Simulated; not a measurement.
# HfO2 (P2_1/c): Si_O, q = −2, part 2 of 2

Aim: the structure, spin and electronic states of Si_O in HfO2 (P2_1/c) with charge −2. The model is a cell of 96 host atoms with 1 O taken out and 1 Si put in.

Plane-wave PAW DFT, r2SCAN; relaxation and single points of a defect supercell at fixed charge in a uniform background.

So far: The starting structure; Relaxing the atoms, r2SCAN.

**2. Relaxing the atoms, r2SCAN (continued)**

Level of this step: plane-wave PAW DFT, r2SCAN; relaxation of all atoms of a defect supercell at fixed charge in a uniform background; PAW set soft_1.

Step by step:

```tsv
step	energy less that of the first step (eV)	largest force component (eV/Å)
1	0.0000	6.5609
2	-5.4966	2.0320
3	-7.2332	1.1044
4	-7.8066	0.7477
5	-8.2207	0.8019
6	-8.5734	0.4344
7	-8.7836	0.2618
8	-8.7213	1.1564
9	-8.8291	0.1960
10	-8.8533	0.2507
11	-8.8694	0.1369
12	-8.8768	0.0612
13	-8.8787	0.0358
14	-8.8790	0.0303
15	-8.8793	0.0091
```

Relaxation step 8 was tried and not accepted.

The atoms that moved most (Å, from the sites as typed, ahead of the random displacement):

```tsv
atom	dx	dy	dz	length
Si84	0.406	-0.650	-0.732	1.060
O11	-0.436	-0.430	0.171	0.636
O81	0.225	0.343	-0.313	0.516
O53	0.115	-0.149	0.151	0.241
Hf49	-0.149	0.148	0.020	0.211
Hf2	-0.203	-0.040	-0.011	0.207
Hf73	0.154	0.122	-0.063	0.206
O78	0.180	0.094	-0.035	0.206
```

The largest force component ends at 0.0091 eV/Å, within the tolerance of 0.02 eV/Å. The energy fell by 8.88 eV, counted from the randomly displaced start.

Neighbours of Si84 at the end:

```tsv
atom	distance (Å)
Hf2	2.421
Hf73	2.462
Hf88	2.626
O56	2.730
Hf76	2.748
O11	2.751
O53	2.778
O91	2.869
O81	2.886
```

**3. Levels and charges at this geometry**

Defect states can disperse in a cell of this size, so the energy is taken again at a 2×2×2 shifted mesh, on the relaxed structure. This run also reports how far each state near the gap is spread.

The sampling is now a 2×2×2 shifted mesh.

qm2.point/input.yaml reads:

```yaml
crystal:
  checkpoint: "../qm2.relax.run"
  host: checkpoint
total_charge: -2
basis:
  ecutwfc: 500
  xc_grid: 2
hamiltonian:
  xc: r2scan
  pseudopotentials: { kind: paw, paw: { folder: soft_1 } }
kpoints:
  mp_grid: { grid: [2, 2, 2], shift: [0.5, 0.5, 0.5] }
scf:
  occupations: { method: fermi_dirac, width: 0.01 }
  max_iter: 100
output:
  forces: true
  eigenvalues: true
  charged_corrections:
    epsilon: [[5.04, 0.0, 0.14], [0.0, 5.06, 0.0], [0.14, 0.0, 4.74]]
    static_epsilon: [[21.35, 0.0, 1.58], [0.0, 19.46, 0.0], [1.58, 0.0, 15.71]]
    defect_position: [0.534971, 0.583262, 0.422132]
  eigenstates: { localisation: true }
  populations: true
checkpoint:
  read: "../qm2.relax.run"
  write: "../qm2.point.run"
  compress: false
  write_wavefunctions: false
  write_every: 100000
```

Launch:

```sh
> dft run input.yaml --threads 32 --pin off --max-ram 56524MiB --backend cuda --events-out ev --progress --plain --runs-dir out --max-vram 78GiB
```

Numbers of over 12 decimals in the logs are rounded to 6 here.

The log of the run:

```text
crystal.checkpoint: the structure is that of <dir>, a `relax` run, at its step 15: its result, under r2scan at a charge of -2 e; 96 atoms read, 0 with a starting moment; crystal.structure_sha256 for t [...]
[...]
Crystal: 96 atoms, lattice volume = 1107.655 Å³
Basis set: ecut = 500 eV, 28081 PW (Γ), exchange–correlation on 150×160×160 points (8 copies of the dense FFT grid, shifted against one another)
Bands: 730, of which v1, the nominal top of the filled ones, is band 608 counted from 1 (607 counted from 0)
[...]
SCF iter   2: F=—  HF=-540098.708391 eV  |F-HF|=—  |Δ(HF+E_count)|=   7.20e-3  Δρ=3.27e-5  dr2=1.00e-5  dr2_τ=6.24e-7  ethr=4.16e-9  ⟨swp⟩=2.0  Hψ=3692  notcnv=0
[...]
SCF iter   4: F=—  HF=-540098.708390 eV  |F-HF|=—  |Δ(HF+E_count)|=   4.69e-8  Δρ=4.43e-6  dr2=2.04e-7  dr2_τ=1.41e-8  ethr=1.08e-10  ⟨swp⟩=2.0  Hψ=5348  notcnv=0
SCF iter   5: F=-540098.708390 eV  HF=-540098.708390 eV  |F-HF|=1.82e-8  |Δ(HF+E_count)|=   7.10e-9  Δρ=1.95e-6  dr2=3.99e-8  dr2_τ=4.14e-9  ethr=8.22e-12  ⟨swp⟩=5.0  Hψ=10618  notcnv=0
SCF 1 converged in 5 iterations: F = -540098.708390 eV  dr2 = 3.99e-8
[...]
SCF converged after 5 iterations
[...]
--- Löwdin populations: 96 sites ---
[...]
spilling = 0.002739 (of n_electrons = 1216.000000)
[...]
```

Run time: 6.1 s. Hardware: 1 × NVIDIA GB200 with 32 threads of Arm Neoverse V2, shared host; peak memory 4 GiB; 66 s of CPU time.

In the SCF lines HF is the Harris–Foulkes energy and dr2 the Hartree energy of the density residual, in eV; the loop may stop once dr2 is under the threshold and the program's other checks hold. Hψ counts applications of the Hamiltonian.

Under r2SCAN at a 2×2×2 shifted mesh the largest force component on this structure is 0.01 eV/Å.

From eigenstates.tsv, first k-point; energies on the run's zero. The participation number counts the atoms that a state is spread over, of 96; bands count from 0.

```tsv
spin	band	energy (eV)	occupation	participation	largest share on	share
both	602	12.408	2.00	34.3	O60	0.07
both	603	12.500	2.00	19.8	O60	0.10
both	604	12.594	2.00	18.5	O59	0.12
both	605	14.748	2.00	5.9	Si84	0.37
both	606	15.305	2.00	5.4	Si84	0.39
both	607	15.635	2.00	5.9	Si84	0.38
both	608	17.407	0.00	55.9	Hf2	0.05
both	609	17.462	0.00	49.1	Hf49	0.06
both	610	17.639	0.00	45.4	Hf73	0.06
both	611	17.700	0.00	52.9	Hf52	0.05
both	612	17.741	0.00	53.1	Hf2	0.05
```

Under r2SCAN at the first k-point of a 2×2×2 shifted mesh, the highest filled state is spread over 6 of 96 atoms, and the lowest empty one, 1.77 eV above it, is spread over 56 of 96 atoms.

From the caveats of place-levels on the r2SCAN run of this state at a 2×2×2 shifted mesh, each cut to its opening words:

- charge −2: it parts from the run that its charge is read beside by 2 carriers, of which the mean alone is read, by its potential at epsilon [[5.04, 0, 0.14], [0, 5.06, [...]
- charge −2: its alignment with the host at atomic sites is doubtful: the mean over the far sites moves by +0.0744 eV from their farther parts to their nearer, more than [...]
- charge −2: the far atoms show a dipole or second moment of the defect's charge, for which the correction takes or leaves out 0.287 eV: further moments aren't read, and [...]

**4. Summary of results**

```json
{"charge": "−2", "total moment": "none, the run has no spin polarisation", "energy gained in the first finished relaxation of this state as set up": "8.88 eV, from the randomly displaced start", "largest displacement from the ideal sites": "1.06 Å", "neighbours of Si84": "Hf 2.42, Hf 2.46, Hf 2.63, O 2.73, Hf 2.75, O 2.75, O 2.78 Å", "correction by place-levels, image charge and alignment (r2SCAN)": "0.10 eV", "move of Si84 off its site": "1.06 Å", "highest filled state at the first k-point": "spread over 6 of 96 atoms", "lowest empty state at the first k-point": "1.77 eV above it, spread over 56 of 96 atoms"}
```

In words: At charge −2 the cell relaxes by 8.88 eV from its start (a figure that depends in part on that start) in its first finished relaxation; after the last one (r2SCAN) atoms stand up to 1.06 Å from the ideal sites; at the first k-point the highest filled state is spread over 6 of 96 atoms and the lowest empty one lies 1.77 eV above it. place-levels (r2SCAN) holds charge −2 at 0 μB, and puts (−1/−2) at 3.77 eV (no change of the lowest state) above the valence top, with a gap of 4.60 eV. The energy fell by 8.879 eV from the randomly displaced start; against the sites as typed, Si84 ends farthest off, by 1.06 Å. Si84 ends 1.06 Å from where it was put, so the defect's name tells the start alone. Against a neutral run at the same places, place-levels reads the difference in charge as narrow (1.44 Å where it is widest against the cell, wide from 1.79 Å); the carrier so read can be that of either run. What this leaves open: r2SCAN makes the gap too small and tends to spread out bound carriers; spin–orbit coupling, which can matter with heavy atoms, is left out.

[Logs are printed without paths, hosts, clocks, repeated set-up lines and the standing remarks that a program may print on its own settings, such as how far it seeks lower states.]

[Hosts, paths, dates, database ids (printed as entryN), source tags and the programs' standing remarks are cut or masked in the printed files.]

[A defect's name tells the site on which it was built; relaxed atoms can leave that site.]

[For some hosts the program warned that the k-mesh of the response run may be too coarse for force constants and the static dielectric constant; such warnings are not shown here.]
